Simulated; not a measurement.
**TlNiF3: which magnetic order is lowest**

Does TlNiF3 prefer parallel or opposed moments?

Method: LDA with U = 6 eV on Ni d; plane-wave spin-polarised DFT, collinear, default PAW files, self-consistent single point.

This is a report of a sequence of runs, with most program output left out.

## (1) Set-up

It takes space group Pm-3m (No. 221, cubic). Conventional cell: a = 4.087 Å, b = 4.087 Å, c = 4.087 Å, α = 90.00°, β = 90.00°, γ = 90.00°. Nearest to Tl lie 12 F at 2.89 Å. Ni has 6 F at 2.04 Å nearest. Nearest to F lie 2 Ni at 2.04 Å. Farther neighbours and most contacts between anions are not listed.

## (2) Run 1 (ferro +)

The density is converged from the given moments; the state reached depends on that start.

All moments start parallel, the simplest order.

input.yaml

```yaml
crystal:
  lattice:
    - [4.0873575233, 0.0, 0.0]
    - [0.0, 4.0873575233, 0.0]
    - [0.0, 0.0, 4.0873575233]
  atoms:
    - { symbol: Tl, position: [0.5, 0.5, 0.5] }
    - { symbol: Ni, position: [0.0, 0.0, 0.0], spin: 2.0 }
    - { symbol: F, position: [0.5, 0.0, 0.0] }
    - { symbol: F, position: [0.0, 0.5, 0.0] }
    - { symbol: F, position: [0.0, 0.0, 0.5] }
magnetization:
  spin_polarized: true
kpoints:
  mp_grid: { grid: [8, 8, 8] }
hamiltonian:
  xc: lda
  hubbard:
    sites: [{ species: Ni, l: d, u_eff: 6.0 }]
    projectors: ortho-atomic
scf:
  occupations: { method: fermi_dirac, width: 0.05 }
checkpoint:
  write: ground.run
  compress: false
  write_wavefunctions: false
  write_every: 100000
```

Started as:

```
$ dft run input.yaml --threads 4 --pin off --max-ram 8192MiB --backend cpu --events-out ev --progress --plain --runs-dir out
```

Elapsed: 11 s, on 4 threads of Arm Neoverse V1, shared host; peak memory 0.89 GiB; 30 s of CPU time.

Site moment by atom:

```csv
atom,site moment (μB)
Tl1,0.00
Ni2,1.76
F3,0.05
F4,0.05
F5,0.05
```

The run ends ferromagnetic, with moments up to 1.76 μB.

## (3) Start 2: antiferro q=(1/2,1/2,1/2) +−

Wavevectors q are in fractions of the reciprocal vectors of the first cell as typed.

Opposed moments come next; the k mesh has the same density, so that energies compare.

The shells start from the occupation matrices of the lowest run so far, in the hope that the orders share one orbital state.

The cell is doubled to 10 atoms to hold this order.

input.yaml

```yaml
crystal:
  lattice:
    - [8.1747150466, 0.0, 0.0]
    - [4.0873575233, 4.0873575233, 0.0]
    - [4.0873575233, 0.0, 4.0873575233]
  atoms:
    - { symbol: Tl, position: [0.75, 0.5, 0.5] }
    - { symbol: Tl, position: [0.25, 0.5, 0.5] }
    - { symbol: Ni, position: [0.0, 0.0, 0.0], spin: 2.0 }
    - { symbol: Ni, position: [0.5, 0.0, 0.0], spin: -2.0 }
    - { symbol: F, position: [0.25, 0.0, 0.0] }
    - { symbol: F, position: [0.75, 0.0, 0.0] }
    - { symbol: F, position: [0.75, 0.5, 0.0] }
    - { symbol: F, position: [0.25, 0.5, 0.0] }
    - { symbol: F, position: [0.75, 0.0, 0.5] }
    - { symbol: F, position: [0.25, 0.0, 0.5] }
magnetization:
  spin_polarized: true
kpoints:
  mp_grid: { grid: [4, 8, 8] }
hamiltonian:
  xc: lda
  hubbard:
    occupation_matrices:
      a1_more:
        matrix:
          - [0.9977, 0.0, 0.0, 0.0, 0.0]
          - [0.0, 0.998, 0.0, 0.0, 0.0]
          - [0.0, 0.0, 0.998, 0.0, 0.0]
          - [0.0, 0.0, 0.0, 0.9977, 0.0]
          - [0.0, 0.0, 0.0, 0.0, 0.998]
      a1_less:
        matrix:
          - [0.1072, 0.0, 0.0, 0.0, 0.0]
          - [0.0, 0.998, 0.0, 0.0, 0.0]
          - [0.0, 0.0, 0.998, 0.0, 0.0]
          - [0.0, 0.0, 0.0, 0.1072, 0.0]
          - [0.0, 0.0, 0.0, 0.0, 0.998]
    sites:
      - { site: 2, l: d, u_eff: 6.0, starting_ns: [{ spin: up, occupation_matrix: a1_more }, { spin: down, occupation_matrix: a1_less }] }
      - { site: 3, l: d, u_eff: 6.0, starting_ns: [{ spin: up, occupation_matrix: a1_less }, { spin: down, occupation_matrix: a1_more }] }
    projectors: ortho-atomic
scf:
  occupations: { method: fermi_dirac, width: 0.05 }
  lower_state_search: "off"
checkpoint:
  write: ground.run
  compress: false
  write_wavefunctions: false
  write_every: 100000
```

It took 4.6 s on 4 threads; peak memory 0.73 GiB; 17 s of CPU time.

Site moment by atom:

```csv
atom,site moment (μB)
Tl1,0.00
Tl2,0.00
Ni3,1.72
Ni4,-1.72
F5,0.00
F6,0.00
F7,0.00
F8,0.00
F9,0.00
F10,0.00
```

The run ends antiferromagnetic, with moments up to 1.72 μB, 13.7 meV an atom below the first run in free energy.

## (4) Order 3, typed as antiferro q=(0,0,1/2) +−

A self-consistent run from these starting moments shows which magnetic state they lead to.

The shells start from the occupation matrices of the lowest run so far, in the hope that the orders share one orbital state.

The cell is doubled to 10 atoms to hold this order.

This run holds the same structure in another cell (a 8.175 → 4.087 Å, b 5.780 → 4.087 Å, c 5.780 → 8.175 Å, α 60.0 → 90.0°, β 45.0 → 90.0°, γ 45.0 → 90.0°).

input.yaml

```yaml
crystal:
  lattice:
    - [4.0873575233, 0.0, 0.0]
    - [0.0, 4.0873575233, 0.0]
    - [0.0, 0.0, 8.1747150466]
  atoms:
    - { symbol: Tl, position: [0.5, 0.5, 0.25] }
    - { symbol: Tl, position: [0.5, 0.5, 0.75] }
    - { symbol: Ni, position: [0.0, 0.0, 0.0], spin: 2.0 }
    - { symbol: Ni, position: [0.0, 0.0, 0.5], spin: -2.0 }
    - { symbol: F, position: [0.5, 0.0, 0.0] }
    - { symbol: F, position: [0.5, 0.0, 0.5] }
    - { symbol: F, position: [0.0, 0.5, 0.0] }
    - { symbol: F, position: [0.0, 0.5, 0.5] }
    - { symbol: F, position: [0.0, 0.0, 0.25] }
    - { symbol: F, position: [0.0, 0.0, 0.75] }
magnetization:
  spin_polarized: true
kpoints:
  mp_grid: { grid: [8, 8, 4] }
hamiltonian:
  xc: lda
  hubbard:
    occupation_matrices:
      a1_more:
        matrix:
          - [0.9957, 0.0, 0.0, 0.0, 0.0]
          - [0.0, 0.998, 0.0, 0.0, 0.0]
          - [0.0, 0.0, 0.998, 0.0, 0.0]
          - [0.0, 0.0, 0.0, 0.9957, 0.0]
          - [0.0, 0.0, 0.0, 0.0, 0.998]
      a1_less:
        matrix:
          - [0.1216, 0.0, 0.0, 0.0, 0.0]
          - [0.0, 0.998, 0.0, 0.0, 0.0]
          - [0.0, 0.0, 0.998, 0.0, 0.0]
          - [0.0, 0.0, 0.0, 0.1216, 0.0]
          - [0.0, 0.0, 0.0, 0.0, 0.998]
    sites:
      - { site: 2, l: d, u_eff: 6.0, starting_ns: [{ spin: up, occupation_matrix: a1_more }, { spin: down, occupation_matrix: a1_less }] }
      - { site: 3, l: d, u_eff: 6.0, starting_ns: [{ spin: up, occupation_matrix: a1_less }, { spin: down, occupation_matrix: a1_more }] }
    projectors: ortho-atomic
scf:
  occupations: { method: fermi_dirac, width: 0.05 }
  lower_state_search: "off"
checkpoint:
  write: ground.run
  compress: false
  write_wavefunctions: false
  write_every: 100000
```

Wall time 12 s (4 threads); peak memory 0.95 GiB; 48 s of CPU time.

Site moment by atom:

```csv
atom,site moment (μB)
Tl1,0.00
Tl2,0.00
Ni3,1.75
Ni4,-1.75
F5,0.05
F6,-0.05
F7,0.05
F8,-0.05
F9,0.00
F10,0.00
```

The run ends antiferromagnetic, with moments up to 1.75 μB, 4.94 meV an atom below the first run in free energy.

## (5) Run 4 (antiferro q=(0,1/2,1/2) +−)

The shells start from the occupation matrices of the lowest run so far, in the hope that the orders share one orbital state.

The cell is doubled to 10 atoms to hold this order.

This run holds the same structure in another cell (b 4.087 → 8.175 Å, c 8.175 → 5.780 Å, α 90.0 → 45.0°).

input.yaml, the sections that differ from step 4:

```yaml
crystal:
  lattice:
    - [4.0873575233, 0.0, 0.0]
    - [0.0, 8.1747150466, 0.0]
    - [0.0, 4.0873575233, 4.0873575233]
  atoms:
    - { symbol: Tl, position: [0.5, 0.0, 0.5] }
    - { symbol: Tl, position: [0.5, 0.5, 0.5] }
    - { symbol: Ni, position: [0.0, 0.0, 0.0], spin: 2.0 }
    - { symbol: Ni, position: [0.0, 0.5, 0.0], spin: -2.0 }
    - { symbol: F, position: [0.5, 0.0, 0.0] }
    - { symbol: F, position: [0.5, 0.5, 0.0] }
    - { symbol: F, position: [0.0, 0.25, 0.0] }
    - { symbol: F, position: [0.0, 0.75, 0.0] }
    - { symbol: F, position: [0.0, 0.75, 0.5] }
    - { symbol: F, position: [0.0, 0.25, 0.5] }
kpoints:
  mp_grid: { grid: [8, 4, 8] }
# magnetization, hamiltonian, scf, checkpoint: as in step 4
```

It took 12 s on 4 threads; peak memory 0.88 GiB; 47 s of CPU time.

The run ends antiferromagnetic, with moments up to 1.73 μB, 9.52 meV an atom below the first run in free energy.

## (6) Start 5: ferro +

The same order again, its shells started from the orbital state of the lowest run.

input.yaml

```yaml
crystal:
  lattice:
    - [4.0873575233, 0.0, 0.0]
    - [0.0, 4.0873575233, 0.0]
    - [0.0, 0.0, 4.0873575233]
  atoms:
    - { symbol: Tl, position: [0.5, 0.5, 0.5] }
    - { symbol: Ni, position: [0.0, 0.0, 0.0], spin: 2.0 }
    - { symbol: F, position: [0.5, 0.0, 0.0] }
    - { symbol: F, position: [0.0, 0.5, 0.0] }
    - { symbol: F, position: [0.0, 0.0, 0.5] }
magnetization:
  spin_polarized: true
kpoints:
  mp_grid: { grid: [8, 8, 8] }
hamiltonian:
  xc: lda
  hubbard:
    occupation_matrices:
      a1_more:
        matrix:
          - [0.9957, 0.0, 0.0, 0.0, 0.0]
          - [0.0, 0.998, 0.0, 0.0, 0.0]
          - [0.0, 0.0, 0.998, 0.0, 0.0]
          - [0.0, 0.0, 0.0, 0.9957, 0.0]
          - [0.0, 0.0, 0.0, 0.0, 0.998]
      a1_less:
        matrix:
          - [0.1216, 0.0, 0.0, 0.0, 0.0]
          - [0.0, 0.998, 0.0, 0.0, 0.0]
          - [0.0, 0.0, 0.998, 0.0, 0.0]
          - [0.0, 0.0, 0.0, 0.1216, 0.0]
          - [0.0, 0.0, 0.0, 0.0, 0.998]
    sites:
      - { site: 1, l: d, u_eff: 6.0, starting_ns: [{ spin: up, occupation_matrix: a1_more }, { spin: down, occupation_matrix: a1_less }] }
    projectors: ortho-atomic
scf:
  occupations: { method: fermi_dirac, width: 0.05 }
  lower_state_search: "off"
checkpoint:
  write: ground.run
  compress: false
  write_wavefunctions: false
  write_every: 100000
```

Run time: 3.9 s. Hardware: 4 threads; peak memory 0.45 GiB.

The run ends ferromagnetic, with moments up to 1.76 μB.

It ends on the same state as the earlier run of this order.

## (7) Energies of the orders

Lowest of the starts tried; no proof of the ground state. Ranking, by row:

```csv
typed order,final state,order kept,energy over the lowest (meV an atom),energy (meV a magnetic atom),largest moment (μB),net moment (μB a cell),atoms
"antiferro q=(1/2,1/2,1/2) +-",antiferromagnetic,yes,0,0,1.723,0,10
"antiferro q=(0,1/2,1/2) +-",antiferromagnetic,yes,4.204,21.02,1.735,0,10
"antiferro q=(0,0,1/2) +-",antiferromagnetic,yes,8.781,43.91,1.747,0,10
ferro +,ferromagnetic,yes,13.72,68.6,1.761,2,5
```

## (8) Do the couplings give these energies?

Couplings from a run on the lowest state (constrained moments), the nearest shells, then any above a tenth of the largest J:

```csv
pair,distance (Å),mean J (meV),range within the shell (meV)
Ni–Ni,4.09,-5.41,0
Ni–Ni,5.78,-0.100,0
Ni–Ni,7.08,-0.0036,0
Ni–Ni,8.17,0.0610,0
Ni–Ni,9.14,0.001,0
```

With E = −Σ J e·e over ordered pairs, summed pair by pair out to 10.01 Å, the orders cost (meV a magnetic atom):

```csv
typed order,self-consistent,from the couplings
"antiferro q=(1/2,1/2,1/2) +-",0.0,0.0
"antiferro q=(0,1/2,1/2) +-",21.0,20.1
"antiferro q=(0,0,1/2) +-",43.9,41.6
ferro +,68.6,64.9
```

## (9) Results

```json
{"lowest state found": "antiferromagnetic (typed antiferro q=(1/2,1/2,1/2) +−)", "largest site moment in that state": "1.72 μB", "net moment a cell in that state": "0 μB", "next state": "antiferromagnetic, 21.0 meV a magnetic atom higher"}
```

**Reading.** Of the runs that finished, the antiferromagnetic state from the start «antiferro q=(1/2,1/2,1/2) +−» lies lowest, with moments up to 1.72 μB, 21 meV a magnetic atom below the next, another antiferromagnetic state. The moments on Ni change by no more than 3 % between the orders, so they keep their size. The couplings rank the orders as the self-consistent runs do; the largest miss is 3.69 meV, on an order at 68.6 meV.

**Limits.** Only 4 distinct end states were reached, which is no proof of the ground state: further patterns and wavevectors are not in the ranking. The cell is a computed entry of a database, at its computed volume; whether it is the phase that this substance takes at low temperature was not checked, so the results belong to this structure alone. The program's own search for lower states was off in the run that this rests on.

[Logs and program files are shortened in this print: banners, set-up blocks, solver, clock and traceback lines can be left out without a mark of their own.]

[Logs are printed without paths, hosts, clocks, repeated set-up lines and the standing remarks that a program may print on its own settings, such as how far it seeks lower states.]

[Hosts, paths, dates, database ids (printed as entryN), source tags and the programs' standing remarks are cut or masked in the printed files.]

[Where a cell is said to come from a database of computed structures, the database is the Materials Project.]
